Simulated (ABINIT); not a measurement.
# How the form of the self-energy moves the gap of Ag3SI (R3), part 2 of 2

How much does the gap of Ag3SI (R3) depend on the approximation to the self-energy?

ABINIT 10.8.3; LDA and many-body steps on it, plane waves. Known limits of the many-body steps: not at the basis limit; mesh may overstate the screening; d shell near the gap, gap tends to lie low; no spin-orbit coupling; coarse k mesh.

So far. Step 4 (G0W0, Godby-Needs plasmon pole): The gap on the mesh goes from 0.52 eV to 1.17 eV, a correction of +0.65 eV. Step 5 (G0W0, von der Linden-Horsch plasmon pole): Against G0W0 in ABINIT (2×2×2 mesh, 175 bands, screening to 141.5 eV, Godby-Needs plasmon pole), the gap moves by −0.020 eV.

### 6. G0W0, Engel-Farid plasmon pole

Level of this step: G0W0 on LDA, plane waves, norm-conserving pseudopotentials (ABINIT).

run.abi reads:

```
acell 3*1.0 Angstrom
rprim 
  3.441686693909 1.987058739195 2.810125418200
  -3.441686693909 1.987058739195 2.810125418200
  0.000000000000 -3.974117478390 2.810125418200
ntypat 3
znucl 47 16 53
natom 5
typat 1 1 1 2 3
xred 
  0.530000000000 0.889500000000 0.017500000000
  0.017500000000 0.530000000000 0.889500000000
  0.889500000000 0.017500000000 0.530000000000
  0.031900000000 0.031900000000 0.031900000000
  0.500000000000 0.500000000000 0.500000000000
pp_dirpath "pseudos"
pseudos "Ag.upf, S.upf, I.upf"
ecut 39
ngkpt 2 2 2
nshiftk 1
shiftk 0 0 0
kptopt 1
chksymbreak 0
istwfk *1
occopt 1
irdwfk 1
optdriver 4
nband 175
gwcalctyp 0
ecutsigx 39
symsigma 1
nkptgw 2
kptgw 
  0.5000000000 0.5000000000 0.0000000000
  0.0000000000 0.0000000000 0.0000000000
bdgw 
  34 37
  34 38
ecuteps 5.2
irdscr 1
ppmodel 4
indata_prefix "in"
outdata_prefix "out"
tmpdata_prefix "tmp"
```

The run is started by

```sh
OMP_NUM_THREADS=1 mpirun -n 4 abinit run.abi > log
```

Numbers of over 12 decimals in the logs are rounded to 6 here.

Output:

```text
.Version 10.8.3 of ABINIT. v10.8.2 released Aug 2026.

 Symmetries : space group R3 (#146); Bravais hR (rhombohedral)
[... echo of the input left out ...]
== DATASET  1 ==================================================================
-   mpi_nproc: 4, omp_nthreads: 1 (-1 if OMP is not activated)

--- !DatasetInfo
iteration_state: {dtset: 1, }
dimensions: {natom: 5, nkpt: 4, mband: 175, nsppol: 1, nspinor: 1, nspden: 1, mpw: 9104, }
cutoff_energies: {ecut:  39.0, pawecutdg:  -1.0, }
[...]
Band     E0 <VxcDFT>   SigX SigC(E0)      Z dSigC/dE  Sig(E)    E-E0       E
[...]
37   7.617 -12.824  -8.326  -3.831   0.814  -0.229 -12.281   0.543   8.159
       38   7.617 -12.824  -8.326  -3.831   0.814  -0.229 -12.281   0.543   8.159

== END DATASET(S) ==============================================================
================================================================================

 -outvars: echo values of variables after computation  --------
           etotal      0.0000000000E+00
            nband         175
             nkpt           4
          spgroup         146
 [... the other variables as echoed above ...]

 Calculation completed.
```

The job ended after 12 s (4 MPI ranks of Arm Neoverse V2, shared host; peak memory 1 GiB; 46 s of CPU time).

This step gave:

| Item | Value |
| --- | --- |
| G0W0 gap on the points computed | 1.109 eV |
| starting gap on the mesh | 0.5200 eV |
| k of the valence top | 0.5, 0.5, 0 |
| k of the conduction bottom | 0, 0, 0 |
| least direct G0W0 gap on the computed points | 1.558 eV |

Against G0W0 in ABINIT (2×2×2 mesh, 175 bands, screening to 141.5 eV, Godby-Needs plasmon pole), the gap moves by −0.057 eV.

### 7. One-shot Hartree-Fock

This step: one-shot Hartree-Fock on LDA, plane waves, norm-conserving pseudopotentials.

run.abi: that of step 6 with these lines changed.

```diff
@@ -27,4 +27,4 @@
 optdriver 4
-nband 175
-gwcalctyp 0
+nband 39
+gwcalctyp 5
 ecutsigx 39
@@ -38,5 +38,4 @@
   34 38
-ecuteps 5.2
-irdscr 1
-ppmodel 4
+ixc_sigma 40
+fftgw 31
 indata_prefix "in"
```

Output:

```text
.Version 10.8.3 of ABINIT. v10.8.2 released Aug 2026.

 Symmetries : space group R3 (#146); Bravais hR (rhombohedral)
[... echo of the input left out ...]
== DATASET  1 ==================================================================
-   mpi_nproc: 4, omp_nthreads: 1 (-1 if OMP is not activated)

--- !DatasetInfo
iteration_state: {dtset: 1, }
dimensions: {natom: 5, nkpt: 4, mband: 39, nsppol: 1, nspinor: 1, nspden: 1, mpw: 9104, }
cutoff_energies: {ecut:  39.0, pawecutdg:  -1.0, }
[...]
Band     E0 <VxcDFT>   SigX SigC(E0)      Z dSigC/dE  Sig(E)    E-E0       E
[...]
37   7.617 -12.824  -8.326   0.000   1.000   0.000  -8.326   4.498  12.115
       38   7.617 -12.824  -8.326   0.000   1.000   0.000  -8.326   4.498  12.115

== END DATASET(S) ==============================================================
================================================================================

 -outvars: echo values of variables after computation  --------
           etotal      0.0000000000E+00
            nband          39
             nkpt           4
          spgroup         146
 [... the other variables as echoed above ...]

 Calculation completed.
```

The job ended after 4.2 s (4 MPI ranks; peak memory 0.79 GiB).

Numbers from this step:

| Property | Result |
| --- | --- |
| quasiparticle gap on the points computed | 6.988 eV |
| starting gap on the mesh | 0.5200 eV |
| k of the valence top | 0.5, 0.5, 0 |
| k of the conduction bottom | 0, 0, 0 |
| least direct quasiparticle gap on the computed points | 7.869 eV |

Against G0W0 in ABINIT (2×2×2 mesh, 175 bands, screening to 141.5 eV, Godby-Needs plasmon pole), the gap moves by +5.822 eV.

### 8. The runs together

Times are wall times on 4 MPI ranks of Arm Neoverse V2, shared host, good to a factor of about two. A run's time includes the screening step that it read.

```tsv
run	mesh	bands	screening cutoff (eV)	DFT gap (eV)	gap on the mesh (eV)	direct (eV)	ε∞ used	time
G0W0, Godby-Needs plasmon pole	2×2×2	175	141.5	0.520	1.166	1.607	27.31	86 s
G0W0, von der Linden-Horsch plasmon pole	2×2×2	175	141.5	0.520	1.146	1.593	27.31	75 s
G0W0, Engel-Farid plasmon pole	2×2×2	175	141.5	0.520	1.109	1.558	27.31	74 s
one-shot Hartree-Fock	2×2×2	-	-	0.520	6.988	7.869	-	4.2 s
```

### 9. Results

```json
{"G0W0, Godby-Needs plasmon pole": "1.166 eV", "G0W0, von der Linden-Horsch plasmon pole": "1.146 eV", "G0W0, Engel-Farid plasmon pole": "1.109 eV", "one-shot Hartree-Fock": "6.988 eV", "known limits": "not at the basis limit; mesh may overstate the screening; d shell near the gap, gap tends to lie low; no spin-orbit coupling; coarse k mesh"}
```

In words: G0W0, von der Linden-Horsch plasmon pole: −0.020 eV against G0W0, Godby-Needs plasmon pole. G0W0, Engel-Farid plasmon pole: −0.057 eV against G0W0, Godby-Needs plasmon pole. One-shot Hartree-Fock: +5.822 eV against G0W0, Godby-Needs plasmon pole. Bare exchange alone opens the gap to 6.99 eV; against G0W0, correlation takes back 5.82 eV. Bands and cutoff are finite, so the gap is not at the basis limit. The miss can reach some tenths of an eV and take either sign; the mesh is an error of its own. In the G0W0 runs levels were corrected at 2 k points alone, so a gap called «on the mesh» is the least over those, and an edge elsewhere would be missed. The 2×2×2 mesh is coarse for this cell, which bears on the long-range parts of exchange and screening. For the LDA start: The RPA ε∞ on this mesh reaches over 25; with a narrow direct gap a coarse mesh can overstate it, and the correction is then too small. A d shell, filled or nearly so, lies near the gap. One-shot GW converges very slowly in bands there, not always from below, and on a semilocal start the gap tends to come out low; starts rich in exact exchange can overshoot instead. The many-body steps are scalar-relativistic: spin-orbit coupling is not in them.

[Paths, hosts, dates, memory and timing lines, banners, echoed tables and standing remarks are left out of the program output.]

[Logs are printed without paths, hosts, clocks, repeated set-up lines and the standing remarks that a program may print on its own settings, such as how far it seeks lower states.]

[Runs of the session that timed out or met a known fault of the program may be left out.]

[Hosts, paths, dates, database ids (printed as entryN), source tags and the programs' standing remarks are cut or masked in the printed files.]

[G0W0 gaps are taken among the corrected bands and points alone; a level outside them can change the order at an edge.]

[Where the unnamed code stands beside ABINIT at settings called matched, ABINIT's density can come from a denser mesh and the files from another edition; pairs whose starting gaps differed by over 0.03 eV were left out, so agreement reads better than it is.]
